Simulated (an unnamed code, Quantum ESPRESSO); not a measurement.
# KI (Pm-3m): third-order response, part 2 of 3

Wanted: vibrational spectra of KI (Pm-3m) from linear and non-linear response.

Quantum ESPRESSO 8.0 development, patched; DFT LDA, scalar-relativistic, plane waves, PseudoDojo norm-conserving pseudopotentials.

So far. Step 2 (A probe with smearing): A gap of 3.0 eV opens on this mesh, so the crystal is taken as an insulator; the start stands at -1.6 GPa. Step 4 (Ground state): The cell stands at -0.004 GPa, close enough for phonons. The relaxed cell has a = 4.121 Å (conventional setting).

## (5) Zone-centre response

At q = 0 one unit cell holds all displacements; symmetry groups them into irreducible representations that are solved one by one. The response to a field gives ε∞ and the Born charges, which polar modes need. Third-order response adds the Raman tensors.

Input file ph.in:

```
phonons
&inputph
   prefix = 'x'
   outdir = './tmp'
   fildyn = 'g.dyn'
   tr2_ph = 1.0d-18
   epsil = .true.
   lraman = .true.
   elop = .true.
/
0.000000000000 0.000000000000 0.000000000000
```

Run with:

```sh
> OMP_NUM_THREADS=1 mpirun -n 2 ph.x -nk 2 -in ph.in > ph.out
```

What it wrote:

```text
[banners, grids, parts of the stress and lines that vanish by symmetry left out]
[banner, memory and clock lines left out]
Program PHONON v.8.0dev

     Dynamical matrices for q-points given in input
     (   1q-points):
       N         xq(1)         xq(2)         xq(3)
       1   0.000000000   0.000000000   0.000000000

     ./tmp/x.save/

     IMPORTANT: XC functional enforced from input :
     Exchange-correlation= PW
                           (   1   4   0   0   0   0   0)
     Any further DFT definition will be discarded
     Please, verify this is what you really want

     G-vector sticks info

     Reading collected, re-writing distributed wavefunctions in ./tmp/

     Number and degeneracy of irreps per q-point
       N         xq(1)         xq(2)         xq(3)   N irreps
       1   0.000000000   0.000000000   0.000000000       2
        3   3

     Calculation of q =    0.0000000   0.0000000   0.0000000

     phonons

     bravais-lattice index     =            1
     lattice parameter (alat)  =       7.7876  a.u.
     unit-cell volume          =     472.2865 (a.u.)^3
     number of atoms/cell      =            2
     number of atomic types    =            2
     kinetic-energy cut-off    =      72.0000  Ry
     charge density cut-off    =     288.0000  Ry
     convergence threshold     =      1.0E-18
     beta                      =       0.7000
     number of iterations used =            4
     Exchange-correlation= PW
                           (   1   4   0   0   0   0   0)

     celldm(1)=    7.78757  celldm(2)=    0.00000  celldm(3)=    0.00000
     celldm(4)=    0.00000  celldm(5)=    0.00000  celldm(6)=    0.00000

     crystal axes: (cart. coord. in units of alat)
               a(1) = (  1.0000  0.0000  0.0000 )
               a(2) = (  0.0000  1.0000  0.0000 )
               a(3) = (  0.0000  0.0000  1.0000 )

     reciprocal axes: (cart. coord. in units 2 pi/alat)
               b(1) = (  1.0000  0.0000  0.0000 )
               b(2) = (  0.0000  1.0000  0.0000 )
               b(3) = (  0.0000  0.0000  1.0000 )

     Atoms inside the unit cell:

     Cartesian axes

     site n.  atom      mass           positions (alat units)
        1  K      39.0983   tau(    1) = (    0.00000    0.00000    0.00000  )
        2  I     126.9045   tau(    2) = (    0.50000    0.50000    0.50000  )

     Computing dynamical matrix for
                    q = (   0.0000000   0.0000000   0.0000000 )

     49 Sym.Ops. (with q -> -q+G )

     G cutoff =  442.4218  (  39007 G-vectors)     FFT grid: ( 45, 45, 45)
     number of k points=    20
                       cart. coord. in units 2pi/alat
        k(    1) = (   0.0000000   0.0000000   0.0000000), wk =   0.0092593
        k(    2) = (   0.0000000   0.0000000   0.1666667), wk =   0.0555556
        k(    3) = (   0.0000000   0.0000000   0.3333333), wk =   0.0555556
        [... further k-points left out ...]

     PseudoPot. # 1 for K  read from file:
     ./pseudo/K.upf
     Pseudo is Norm-conserving + core correction, Zval =  9.0

     PseudoPot. # 2 for I  read from file:
     ./pseudo/I.upf
     Pseudo is Norm-conserving + core correction, Zval =  7.0

     Mode symmetry, O_h (m-3m)  point group:

     Electric field:
     Dielectric constant
     Born effective charges as d Force / d E
     Raman tensor
     Electro-optic tensor

     Atomic displacements:
     There are    2 irreducible representations

     Representation     1      3 modes -  To be done

     Representation     2      3 modes -  To be done

     Alpha used in Ewald sum =   2.8000

     Electric Fields Calculation

     The passes end when |ddv_scf|^2 is under  6.1E-20 (on this mesh; tr2_ph alone asks  1.0E-18)

      iter #   1   av.it.:   7.2
      thresh= 1.000E-02 alpha_mix =  0.700 |ddv_scf|^2 =  2.334E-07

      [... iterations left out ...]
      iter #   8   av.it.:  12.1
      thresh= 8.086E-10 alpha_mix =  0.700 |ddv_scf|^2 =  4.554E-20

     End of electric fields calculation

          Dielectric constant in cartesian axis

          (       3.622613179       0.000000000       0.000000000 )
          (       0.000000000       3.622613179       0.000000000 )
          (       0.000000000       0.000000000       3.622613179 )

          Effective charges (d Force / dE) in cartesian axis without acoustic sum rule applied (asr)

           atom    1  K     Mean Z*:        1.22816
      Ex  (        1.22816        0.00000        0.00000 )
      Ey  (        0.00000        1.22816        0.00000 )
      Ez  (        0.00000        0.00000        1.22816 )
           atom    2  I     Mean Z*:       -1.24851
      Ex  (       -1.24851        0.00000        0.00000 )
      Ey  (        0.00000       -1.24851        0.00000 )
      Ez  (        0.00000        0.00000       -1.24851 )

          Effective charges Sum: Mean:       -0.02035
             -0.02035        0.00000        0.00000
              0.00000       -0.02035        0.00000
              0.00000        0.00000       -0.02035

          Effective charges (d Force / dE) in cartesian axis with asr applied:
           atom    1  K     Mean Z*:        1.23834
      E*x (        1.23834        0.00000        0.00000 )
      E*y (        0.00000        1.23834        0.00000 )
      E*z (        0.00000        0.00000        1.23834 )
           atom    2  I     Mean Z*:       -1.23834
      E*x (       -1.23834        0.00000        0.00000 )
      E*y (        0.00000       -1.23834        0.00000 )
      E*z (        0.00000        0.00000       -1.23834 )

     Calling punch_plot_e
     Writing on file  drho

     Computing Pc [DH,Drho] |psi>

     Derivative coefficient:  0.001000    Threshold: 1.00E-12
     Message from routine dhdrhopsi:
     some bands at k + dk did not converge to eth_ns: the Raman tensors may be inaccurate, compare with a run at another eth_ns or dek
     Non-scf  u_k: avg # of iterations = 22.6
     Non-scf Du_k: avg # of iterations = 29.2

          Dielectric constant from finite-differences

          (       3.622601125       0.000000000       0.000000000 )
          (       0.000000000       3.622601125       0.000000000 )
          (       0.000000000       0.000000000       3.622601125 )

              Electro-optic tensor is defined as
            the derivative of the dielectric tensor
              with respect to one electric field
                 units are Rydberg a.u.

            to obtain the static chi^2 multiply by 1/2

            to convert to pm/Volt multiply per 2.7502

          Electro-optic tensor in cartesian axis:

          (       0.000000000       0.000000000       0.000000000 )
          (       0.000000000       0.000000000      -0.000000000 )
          (       0.000000000      -0.000000000       0.000000000 )

          (       0.000000000       0.000000000       0.000000000 )
          (       0.000000000       0.000000000       0.000000000 )
          (      -0.000000000       0.000000000       0.000000000 )

          (       0.000000000       0.000000000       0.000000000 )
          (       0.000000000       0.000000000       0.000000000 )
          (       0.000000000       0.000000000       0.000000000 )

          Electro-optic tensor: contribution #   1

          (       0.000000000       0.000000000       0.000000000 )
          (       0.000000000       0.000000000       0.000000000 )
          (       0.000000000       0.000000000       0.000000000 )

          (       0.000000000       0.000000000       0.000000000 )
          (       0.000000000       0.000000000       0.000000000 )
          (       0.000000000       0.000000000       0.000000000 )

          (       0.000000000       0.000000000       0.000000000 )
          (       0.000000000       0.000000000       0.000000000 )
          (       0.000000000       0.000000000       0.000000000 )

          Electro-optic tensor: contribution #   2

          (       0.000000000       0.000000000       0.000000000 )
          (       0.000000000       0.000000000      -0.000000000 )
          (       0.000000000      -0.000000000       0.000000000 )

          (       0.000000000       0.000000000       0.000000000 )
          (       0.000000000       0.000000000       0.000000000 )
          (       0.000000000       0.000000000       0.000000000 )

          (       0.000000000       0.000000000       0.000000000 )
          (       0.000000000       0.000000000       0.000000000 )
          (       0.000000000       0.000000000       0.000000000 )

     Computing Second order response

      iter #   1   av.it.:   8.0
      thresh= 1.000E-02 alpha_mix =  0.700 |ddv_scf|^2 =  7.357E-07

      [... iterations left out ...]
      iter #  10   av.it.:  11.2
      thresh= 4.277E-11 alpha_mix =  0.700 |ddv_scf|^2 =  8.301E-21

          Raman tensor (au^-1) in cartesian axis

           atom      1
          (       0.000000000       0.000000000       0.000000000 )
          (       0.000000000       0.000000000       0.000000000 )
          (       0.000000000       0.000000000       0.000000000 )

          (       0.000000000       0.000000000      -0.000000000 )
          (       0.000000000       0.000000000       0.000000000 )
          (      -0.000000000       0.000000000       0.000000000 )

          (       0.000000000      -0.000000000       0.000000000 )
          (      -0.000000000       0.000000000       0.000000000 )
          (       0.000000000       0.000000000       0.000000000 )

           atom      2
          (       0.000000000       0.000000000       0.000000000 )
          (       0.000000000       0.000000000       0.000000000 )
          (       0.000000000       0.000000000       0.000000000 )

          (       0.000000000       0.000000000      -0.000000000 )
          (       0.000000000       0.000000000       0.000000000 )
          (      -0.000000000       0.000000000       0.000000000 )

          (       0.000000000       0.000000000       0.000000000 )
          (       0.000000000       0.000000000       0.000000000 )
          (       0.000000000       0.000000000       0.000000000 )

     Raman tensor (A^2)

     atom #    1    pol.  1
      0.000000000000E+00      0.000000000000E+00      0.000000000000E+00
      0.000000000000E+00      0.000000000000E+00      0.371438606298E-21
      0.000000000000E+00      0.371438606298E-21      0.000000000000E+00
     atom #    1    pol.  2
      0.000000000000E+00      0.000000000000E+00     -0.417868432085E-21
      0.000000000000E+00      0.000000000000E+00      0.000000000000E+00
[...]
atom #    1    pol.  3
[...]
atom #    2    pol.  1
[...]
atom #    2    pol.  2
[...]
atom #    2    pol.  3
[...]
0.000000000000E+00      0.000000000000E+00      0.000000000000E+00

     Representation #   1 modes #   1   2   3

     Self-consistent Calculation

     The passes end when |ddv_scf|^2 is under  6.1E-20 (on this mesh; tr2_ph alone asks  1.0E-18)

      iter #   1   av.it.:   5.6
      thresh= 1.000E-02 alpha_mix =  0.700 |ddv_scf|^2 =  7.832E-08

      [... iterations left out ...]
      iter #   8   av.it.:  11.9
      thresh= 4.370E-10 alpha_mix =  0.700 |ddv_scf|^2 =  4.095E-20

     End of self-consistent calculation

     Convergence has been achieved

     Representation #   2 modes #   4   5   6

     Self-consistent Calculation

     The passes end when |ddv_scf|^2 is under  6.1E-20 (on this mesh; tr2_ph alone asks  1.0E-18)

      iter #   1   av.it.:   7.3
      thresh= 1.000E-02 alpha_mix =  0.700 |ddv_scf|^2 =  5.388E-07

      [... iterations left out ...]
      iter #   8   av.it.:  12.1
      thresh= 6.304E-10 alpha_mix =  0.700 |ddv_scf|^2 =  3.469E-20

     End of self-consistent calculation

     Convergence has been achieved

     Number of q in the star =    1
     List of q in the star:
          1   0.000000000   0.000000000   0.000000000

          Dielectric constant in cartesian axis

          (       3.622613179       0.000000000       0.000000000 )
          (       0.000000000       3.622613179       0.000000000 )
          (       0.000000000       0.000000000       3.622613179 )

          Effective charges (d Force / dE) in cartesian axis without acoustic sum rule applied (asr)

           atom    1  K     Mean Z*:        1.22816
      Ex  (        1.22816        0.00000        0.00000 )
      Ey  (        0.00000        1.22816        0.00000 )
      Ez  (        0.00000        0.00000        1.22816 )
           atom    2  I     Mean Z*:       -1.24851
      Ex  (       -1.24851        0.00000        0.00000 )
      Ey  (        0.00000       -1.24851        0.00000 )
      Ez  (        0.00000        0.00000       -1.24851 )

          Effective charges Sum: Mean:       -0.02035
             -0.02035        0.00000        0.00000
              0.00000       -0.02035        0.00000
              0.00000        0.00000       -0.02035

          Effective charges (d Force / dE) in cartesian axis with asr applied:
           atom    1  K     Mean Z*:        1.23834
      E*x (        1.23834        0.00000        0.00000 )
      E*y (        0.00000        1.23834        0.00000 )
      E*z (        0.00000        0.00000        1.23834 )
           atom    2  I     Mean Z*:       -1.23834
      E*x (       -1.23834        0.00000        0.00000 )
      E*y (        0.00000       -1.23834        0.00000 )
      E*z (        0.00000        0.00000       -1.23834 )

     Diagonalizing the dynamical matrix

     q = (    0.000000000   0.000000000   0.000000000 )

 **************************************************************************
     freq (    1) =      -0.019682 [THz] =      -0.656524 [cm-1]
     freq (    2) =      -0.019682 [THz] =      -0.656524 [cm-1]
     freq (    3) =      -0.019682 [THz] =      -0.656524 [cm-1]
     freq (    4) =       2.640000 [THz] =      88.060919 [cm-1]
     freq (    5) =       2.640000 [THz] =      88.060919 [cm-1]
     freq (    6) =       2.640000 [THz] =      88.060919 [cm-1]
 **************************************************************************

     Mode symmetry, O_h (m-3m)  point group:

     freq (   1-   3) =         -0.7  [cm-1]   --> T_1u G_15  G_4- I
     freq (   4-   6) =         88.1  [cm-1]   --> T_1u G_15  G_4- I
```

This step gave:

```
miss of the charge sum rule                                       : 0.02035 e
largest acoustic frequency at the zone centre before the sum rule : -0.66 cm⁻¹
highest optical zone-centre mode (no LO-TO term)                  : 88.06 cm⁻¹
lowest optical zone-centre mode                                   : 88.06 cm⁻¹
mean high-frequency dielectric constant                           : 3.623
largest Born charge in size (third of the trace)                  : 1.248 e
```

Born charge (rows field, columns displacement), before the sum rule (e), principal values of the symmetric part by kind of site:

| atom | atoms with these values | low | middle | high | mean |
| --- | --- | --- | --- | --- | --- |
| K1 | 1 | 1.23 | 1.23 | 1.23 | 1.23 |
| I2 | 1 | -1.25 | -1.25 | -1.25 | -1.25 |

In full for K1:

```
1.23 0.00 0.00
0.00 1.23 0.00
0.00 0.00 1.23
```

High-frequency dielectric tensor:

```
3.62 0.00 0.00
0.00 3.62 0.00
0.00 0.00 3.62
```

The acoustic modes at Γ come out as far as 0.7 cm⁻¹ from zero, where they should vanish, a small numerical error; the Born charges miss their sum rule by 0.020 e, which is fair.

## (6) Modes with the sum rule

A rigid shift of the crystal must cost nothing, but grids and finite bases break this; the acoustic sum rule is imposed before the matrix is diagonalised again. With Born charges the intensities follow, and the static dielectric tensor.

Input file dynmat.in:

```
&input
   fildyn = 'g.dyn'
   asr = 'simple'
   fileig = 'dynmat.eig'
   lperm = .true.
/
```

Run with:

```sh
> dynmat.x -in dynmat.in > dynmat.out
```

What it wrote:

```text
[banner, memory and clock lines left out]
Program DYNMAT v.8.0dev

     Reading Dynamical Matrix from file g.dyn
     ...Force constants read
     ...epsilon and Z* read
     ...Raman cross sections read
     A direction for q was not specified:TO-LO splitting will be absent

     Polarizability (A^3 units)
     multiply by 0.533560 for Clausius-Mossotti correction (not under assume_isolated = 'mt')
        14.606069    0.000000    0.000000
         0.000000   14.606069    0.000000
         0.000000    0.000000   14.606069

     IR activities are in (D/A)^2/amu units

# mode   [cm-1]    [THz]      IR
    1     -0.00   -0.0000    0.0000
    2     -0.00   -0.0000    0.0000
    3     -0.00   -0.0000    0.0000
    4     88.07    2.6403    1.1837
    5     88.07    2.6403    1.1837
    6     88.07    2.6403    1.1837

Electronic dielectric permittivity tensor (relative, adimensional)
         3.622613    0.000000    0.000000
         0.000000    3.622613    0.000000
         0.000000    0.000000    3.622613

 ... with zone-center polar mode contributions
         8.273311    0.000000    0.000000
         0.000000    8.273311    0.000000
         0.000000    0.000000    8.273311
```

Numbers from this step:

```yaml
highest_optical_zone_centre_mode_no_lo_to_term: 88.07 cm⁻¹
lowest_optical_zone_centre_mode: 88.07 cm⁻¹
mean_static_dielectric_constant: 8.273
```

Unit eigenvectors of the mass-weighted matrix after the sum rule; no LO-TO term. The modes at Γ (shares of kinetic energy by element, %):

| mode | frequency (cm⁻¹) | symmetry | K % | I % |
| --- | --- | --- | --- | --- |
| 1 | 0.0 | acoustic | 24 | 76 |
| 2 | 0.0 | acoustic | 24 | 76 |
| 3 | 0.0 | acoustic | 24 | 76 |
| 4 | 88.1 | T1u | 76 | 24 |
| 5 | 88.1 | T1u | 76 | 24 |
| 6 | 88.1 | T1u | 76 | 24 |

Displacements in mode 4 (88.1 cm⁻¹), the largest set to 1:
```
K1   0.00  1.00  0.00
I2   0.00 -0.31  0.00
```

Degenerate modes summed, no LO-TO term. Infrared lines, with heights relative to the strongest:

| position (cm⁻¹) | lines merged | label | IR intensity, relative |
| --- | --- | --- | --- |
| 88 | 3 | T1u | 100 |

Static dielectric tensor (ions relaxed, fixed cell):

```
8.27 0.00 0.00
0.00 8.27 0.00
0.00 0.00 8.27
```

The rule moves no optical mode by more than 0.1 cm⁻¹.

## (7) Sum rules set otherwise (asr no)

Without the rule the raw error of the acoustic modes shows.

Input file dynmat.in:

```
&input
   fildyn = 'g.dyn'
   asr = 'no'
   fileig = 'dynmat.eig'
   lperm = .true.
/
```

Run with:

```sh
> dynmat.x -in dynmat.in > dynmat.out
```

What it wrote:

```text
[banner, memory and clock lines left out]
Program DYNMAT v.8.0dev

     Reading Dynamical Matrix from file g.dyn
     ...Force constants read
     ...epsilon and Z* read
     ...Raman cross sections read
     A direction for q was not specified:TO-LO splitting will be absent

     Polarizability (A^3 units)
     multiply by 0.533560 for Clausius-Mossotti correction (not under assume_isolated = 'mt')
        14.606069    0.000000    0.000000
         0.000000   14.606069    0.000000
         0.000000    0.000000   14.606069

     IR activities are in (D/A)^2/amu units

# mode   [cm-1]    [THz]      IR
    1     -0.66   -0.0197    0.0001
    2     -0.66   -0.0197    0.0001
    3     -0.66   -0.0197    0.0001
    4     88.06    2.6400    1.1734
    5     88.06    2.6400    1.1734
    6     88.06    2.6400    1.1734

Electronic dielectric permittivity tensor (relative, adimensional)
         3.622613    0.000000    0.000000
         0.000000    3.622613    0.000000
         0.000000    0.000000    3.622613

 ... with zone-center polar mode contributions
         8.233908    0.000000    0.000000
         0.000000    8.233908    0.000000
         0.000000    0.000000    8.233908
```

This step gave:

```
highest optical zone-centre mode (no LO-TO term) : 88.06 cm⁻¹
lowest optical zone-centre mode                  : 88.06 cm⁻¹
mean static dielectric constant                  : 8.234
```

Zone-centre frequencies as printed; negative means imaginary. Modes:

| mode | frequency (cm⁻¹) |
| --- | --- |
| 1 | -0.66 |
| 2 | -0.66 |
| 3 | -0.66 |
| 4 | 88.06 |
| 5 | 88.06 |
| 6 | 88.06 |

Against the first rule no mode moves by more than 0.7 cm⁻¹.

(Continued in part 3 of 3.)

[Host names and launcher messages were left out of these logs when they were recorded.]

[Logs are printed without paths, hosts, clocks, repeated set-up lines and the standing remarks that a program may print on its own settings, such as how far it seeks lower states.]

[Hosts, paths, dates, database ids (printed as entryN), source tags and the programs' standing remarks are cut or masked in the printed files.]
